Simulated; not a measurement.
# Charge state −2 of V_Al in AlN (F-43m), part 2 of 2

How does the lattice of AlN (F-43m) respond to V_Al at charge −2, and which states lie at the filling edge? The model is a cell of 54 host atoms with 1 Al taken out.

Plane-wave PAW DFT, r2SCAN; relaxation and single points of a defect supercell at fixed charge in a uniform background.

So far: Set-up; Relaxation, r2SCAN.

## 3. Single point on the relaxed structure

Level of this step: plane-wave PAW DFT, r2SCAN; single point of a charged defect supercell on the structure relaxed with r2SCAN; PAW set soft_1.

The relaxed structure is kept and the sampling changed to a 2×2×2 shifted mesh. This run also reports how far each state near the gap is spread, and the spin density at the nuclei.

The sampling is now a 2×2×2 shifted mesh.

The input, qm2_M1.point/input.yaml:

```yaml
crystal:
  checkpoint: "../qm2_M1.relax.run"
  host: checkpoint
total_charge: -2
basis:
  ecutwfc: 500
  xc_grid: 2
hamiltonian:
  xc: r2scan
  pseudopotentials: { kind: paw, paw: { folder: soft_1 } }
kpoints:
  mp_grid: { grid: [2, 2, 2], shift: [0.5, 0.5, 0.5] }
magnetization:
  spin_polarized: true
  initial_magnetization: 1
  spin_locking: { lock_magnetization: hard }
scf:
  occupations: { method: fermi_dirac, width: 0.01 }
  max_iter: 100
output:
  forces: true
  eigenvalues: true
  charged_corrections:
    epsilon: 4.64
    static_epsilon: 8.51
    defect_position: [0.333333, 0.666667, 0.666667]
  eigenstates: { localisation: true }
  populations: true
  efg: {}
checkpoint:
  read: "../qm2_M1.relax.run"
  write: "../qm2_M1.point.run"
  compress: false
  write_wavefunctions: false
  write_every: 100000
```

The run is started by

```sh
$ dft run input.yaml --threads 4 --pin off --max-ram 7536MiB --backend cpu --events-out ev --progress --plain --runs-dir out
```

Numbers of over 12 decimals in the logs are rounded to 6 here.

Output:

```text
[...]
crystal.checkpoint: the structure is that of <dir>, a `relax` run, at its step 12: its result, under r2scan at a charge of -2 e; 53 atoms read, 0 with a starting moment; crystal.structure_sha256 for this input is
[...]
Crystal: 53 atoms, lattice volume = 563.102 Å³
Basis set: ecut = 500 eV, 14331 PW (Γ), exchange–correlation on 144×144×144 points (8 copies of the dense FFT grid, shifted against one another)
Bands: 161, of which v1, the nominal top of the filled ones, is band 108 counted from 1 (107 counted from 0)
Symmetry: 1 space group operations
[...]
k-points: 4 of 8 (time reversal used)
[...]
Stability of the state it starts from, as read at its close in the collinear treatment: not read, because the mixer in use, unlike msr1, does not test its closes by its own steps (another_mixer); its run was given moments
Starting moments: Σ|m| = 1 μB on 53 of 53 sites; this step starts from the density that it was given
[...]
SCF iter  15: F=-24502.326989 eV  HF=-24502.326989 eV  |F-HF|=9.13e-10  |Δ(HF+E_count)|=   2.57e-9  Δρ=4.33e-7 (↑3.80e-7 ↓4.33e-7)  dr2=2.51e-9  dr2_τ=2.72e-11  dr2_m=4.20e-11  M=1.000 μB ∫|m|=1.155 μB  ethr=2.62e-11  ⟨swp⟩=3.0  Hψ=2753  notcnv=0
SCF 1 converged in 15 iterations: F = -24502.326989 eV  dr2 = 2.51e-9
[...]
this state was not tested for a lower state beside it, because the mixer in use, unlike msr1, does not test its closes by its own steps (another_mixer; see scf.mixing.algorithm and scf.lower_state_search)
SCF converged after 15 iterations
Magnetization: 1.0000 μB (108.0000 up, 107.0000 down)
Absolute magnetization: 1.1573 μB (∫|ρ↑−ρ↓|, with the PAW one-centre terms)
[...]
Per-site moments (μB) at R_I (Å): [(8.461914379251299e-6, 0.778667), (-1.9487003050222647e-5, 0.781565), (7.492522263562468e-6, 0.778543), [... 50 left out ...]
Free energy (F): -24502.326989 eV
[...]
Internal energy: -24502.323923 eV  (E = F + TS)
E sigma→0 (E₀):  -24502.325456 eV
Entropy (-TS):   -0.003065 eV (-0.058 meV/atom)
Fermi energy:    8.047111 (↑ 9.246892, ↓ 8.047111) eV
[...]
--- Forces (eV/Å), atoms counted from 1 ---
  atom   1  Al     0.01839078     0.02555654     0.02566784
  atom   2  N     -0.06124918    -0.02871052    -0.02841691
  [... 15 atoms left out ...]
  atom  18  N     -0.06836799     0.04552755     0.04609698
  [... 4 atoms left out ...]
  atom  23  Al     0.16111101    -0.18756237     0.10638878
  [... 1 atom left out ...]
  atom  25  Al     0.12427500    -0.00120653     0.00307583
  [... 4 atoms left out ...]
  atom  30  N      0.03193842    -0.09048372     0.07860290
  atom  31  Al     0.16052173     0.10624427    -0.18788384
  [... 2 atoms left out ...]
  atom  34  N      0.03266096     0.07944326    -0.08789842
  atom  35  N     -0.12876968    -0.10866288    -0.10930600
  [... 10 atoms left out ...]
  atom  46  Al    -0.07856031     0.10915128    -0.01413110
  [... 3 atoms left out ...]
  atom  50  Al    -0.08028492    -0.01159062     0.11029693
  [... 1 atom left out ...]
  atom  52  Al    -0.15426349     0.15866239     0.15871373
  [... 1 atom left out ...]
  max |Σ_I F_I| component: 1.65e-2 eV/Å
--- PAW observables at the nuclei: V_zz in 10²¹ V/m², potentials from the cell's mean, atoms counted from 1 ---
  [... 34 lines on atoms farther from the defect left out ...]
  atom  18  N  V_zz =    +5.934055   η = 0.0040   by run symmetry: allowed
            electrostatic potential = -516.180421 V   contact ρ = 1413.088107 e/Å³   contact ρ_s (e/Å³): all electrons +0.629438, valence +1.236247
  [... 8 lines on atoms farther from the defect left out ...]
  atom  23  Al V_zz =    -2.599916   η = 0.2091   by run symmetry: allowed
[...]
atom  25  Al V_zz =    -2.351622   η = 0.2950   by run symmetry: allowed
[...]
atom  30  N  V_zz =    -0.869999   η = 0.5334   by run symmetry: allowed
[...]
atom  31  Al V_zz =    -2.600348   η = 0.2092   by run symmetry: allowed
[...]
atom  34  N  V_zz =    -0.877306   η = 0.5246   by run symmetry: allowed
[...]
atom  35  N  V_zz =    -1.233504   η = 0.2013   by run symmetry: allowed
[...]
atom  46  Al V_zz =    -2.551751   η = 0.1165   by run symmetry: allowed
[...]
atom  50  Al V_zz =    -2.555002   η = 0.1151   by run symmetry: allowed
[...]
atom  52  Al V_zz =    -2.758365   η = 0.0632   by run symmetry: allowed
[...]
--- Charged-cell corrections in eV (Makov–Payne, q = -2.000 e, ε = 4.640 of the electrons, 8.510 with the ions) ---
[...]
E_corr1          = +2.170906  (monopole, q²α_M/2εL)
  F Makov-Payne    = n/a  (the rows are of the electrons' constant alone; dft place-levels tells what screens the charge)
[...]
--- Band table (eV; the first three rows and the last of 8) ---
[...]
[... further k-points left out ...]
--- Löwdin populations: 53 sites ---
  site symbol       q [e]    m [muB]
     0     Al      1.9061     0.0002
     1      N      6.0598    -0.0000
  [... 15 atoms left out ...]
    17      N      5.8626     0.6072
  [... 4 atoms left out ...]
    22     Al      1.9114    -0.0032
  [... 1 atom left out ...]
    24     Al      1.9119    -0.0047
  [... 4 atoms left out ...]
    29      N      6.0607     0.1297
    30     Al      1.9114    -0.0032
  [... 2 atoms left out ...]
    33      N      6.0610     0.1287
    34      N      6.0800     0.0849
  [... 10 atoms left out ...]
    45     Al      1.9156    -0.0055
  [... 3 atoms left out ...]
    49     Al      1.9156    -0.0055
  [... 1 atom left out ...]
    51     Al      1.9139    -0.0031
  [... 1 atom left out ...]
  spilling = 0.008460 (of n_electrons = 215.000000)
```

The job ended after 1.9 min (4 threads of Arm Neoverse V2, shared host; peak memory 2.9 GiB).

The column dr2 measures how far the density is from self-consistency, as an energy; F and HF (Harris–Foulkes) agree once it is small.

Under r2SCAN at a 2×2×2 shifted mesh the largest force component on this structure is 0.27 eV/Å, so it isn't at rest in these settings.

From eigenstates.tsv, first k-point; energies on the run's zero. The participation number counts the atoms that a state is spread over, of 53; bands count from 0.

```
spin  band  energy (eV)  occupation  participation  largest share on  share
down   101        6.170        1.00           14.7               N34   0.15
down   102        6.237        1.00           17.0               N35   0.18
down   103        6.258        1.00           14.6               N35   0.19
down   104        6.283        1.00            9.1               N35   0.17
down   105        7.753        1.00            3.2               N35   0.53
down   106        8.038        0.72            3.7               N30   0.36
down   107        8.299        0.00            3.0               N18   0.56
down   108       11.447        0.00           46.1              Al36   0.04
down   109       11.547        0.00           46.9               Al1   0.03
down   110       11.568        0.00           47.2              Al27   0.03
down   111       11.725        0.00           49.6               N39   0.03
  up   102        6.118        1.00           17.6               N34   0.13
  up   103        6.200        1.00           18.6               N35   0.16
  up   104        6.229        1.00           14.5               N35   0.19
  up   105        6.982        1.00            7.3               N18   0.26
  up   106        7.529        1.00            3.8               N35   0.47
  up   107        7.704        1.00            3.8               N34   0.36
  up   108       11.441        0.00           46.1              Al36   0.04
  up   109       11.546        0.00           46.8               Al1   0.03
  up   110       11.561        0.00           47.1              Al44   0.03
  up   111       11.704        0.00           49.8               N39   0.03
  up   112       12.291        0.00           43.7              Al19   0.04
```

Löwdin populations of the atoms near the centre, and their excess over far atoms of the same element, which can also hold differences between inequivalent host sites (the log counts sites from 0):

```
atom  distance from the centre (Å)  electrons  excess
 N35                          2.06      6.080   0.018
 N30                          2.06      6.061  -0.001
 N34                          2.07      6.061  -0.001
 N18                          2.13      5.863  -0.199
Al52                          3.04      1.914   0.005
Al46                          3.04      1.916   0.007
Al50                          3.04      1.916   0.007
Al31                          3.04      1.911   0.003
```

The largest moments in the atoms' spheres: N18 0.41, N30 0.09, N34 0.09, N35 0.06, N41 0.04, N49 0.04 μB.

Contact couplings A = (2/3) μ0 ge μB gN μN ρs / (2S h), for each element's most abundant magnetic isotope:

```
atom  isotope  distance from the centre (Å)  contact spin density (e/Å³)  A (MHz)
 N18      14N                          2.13                        0.629     30.1
 Al5     27Al                          3.09                       -0.149    -25.7
Al13     27Al                          3.09                       -0.149    -25.7
Al17     27Al                          3.10                       -0.138    -23.8
Al46     27Al                          3.04                      -0.0385     -6.7
Al50     27Al                          3.04                      -0.0383     -6.6
 N30      14N                          2.06                        0.133      6.3
 N34      14N                          2.07                        0.132      6.3
Al25     27Al                          3.06                      -0.0321     -5.5
Al21     27Al                          3.07                      -0.0318     -5.5
```

From the caveats of place-levels on the r2SCAN run of this state at a 2×2×2 shifted mesh, each cut to its opening words:

- charge −2 (1 μB): it parts from the run at its places by a charge that spreads by about 1.4 Å along one vector (1.3 Å or more is wide), by its potential at epsilon 4.64, taken [...]
- charge −2 (1 μB): its alignment with the host at atomic sites is doubtful: the mean over the far sites moves by +0.2900 eV from their farther parts to their nearer, more than [...]
- charge −2 (1 μB): the host's ions (past the first shell or, of a walk that freed a part, those that it held) aren't shown at rest: they stand up to 0.062 Å off their sites, 0.59 [...]
- charge −2 (1 μB): flagged: stability check not made

## 4. What came out

| Property | Result |
| --- | --- |
| charge | −2 |
| total moment | 1.00 μB, locked in the input |
| energy gained in the first finished relaxation of this state as set up | 3.16 eV, from the randomly displaced start |
| largest displacement from the ideal sites | 0.24 Å |
| atoms nearest to the centre | N 2.06, N 2.06, N 2.07, N 2.13, Al 3.04, Al 3.04, Al 3.04, Al 3.04, Al 3.05, Al 3.06, Al 3.06, Al 3.07, Al 3.07, Al 3.09 Å |
| correction by place-levels, image charge and alignment (r2SCAN) | 1.81 eV |
| states at the filling edge | filled in part |
| largest moment in an atom's sphere | 0.41 μB on N18 |

What this shows: At charge −2 the cell relaxes by 3.16 eV from its start (a figure that depends in part on that start) in its first finished relaxation; after the last one (r2SCAN) atoms stand up to 0.24 Å from the ideal sites. place-levels (r2SCAN) holds charge −2 at 1 μB, and puts (−1/−2) at 2.43 eV and (−2/−3) at 3.01 eV above the valence top, with a gap of 3.92 eV. The energy fell by 3.156 eV from the randomly displaced start; against the sites as typed, N18 ends farthest off, by 0.24 Å, once the mean shift is taken out. Against a neutral run at the same places, place-levels reads the difference in charge as wide (1.43 Å where it is widest against the cell, wide from 1.31 Å); the carrier so read can be that of either run. Under r2SCAN at a 2×2×2 shifted mesh, some levels at the filling edge are filled in part, under a smearing of 0.01 eV. What this leaves open: r2SCAN makes the gap too small and tends to spread out bound carriers; force components of up to 0.27 eV/Å remain in a run at the final settings.

[Logs are printed without paths, hosts, clocks, repeated set-up lines and the standing remarks that a program may print on its own settings, such as how far it seeks lower states.]

[Hosts, paths, dates, database ids (printed as entryN), source tags and the programs' standing remarks are cut or masked in the printed files.]

[A defect's name tells the site on which it was built; relaxed atoms can leave that site.]

[For some hosts the program warned that the k-mesh of the response run may be too coarse for force constants and the static dielectric constant; such warnings are not shown here.]
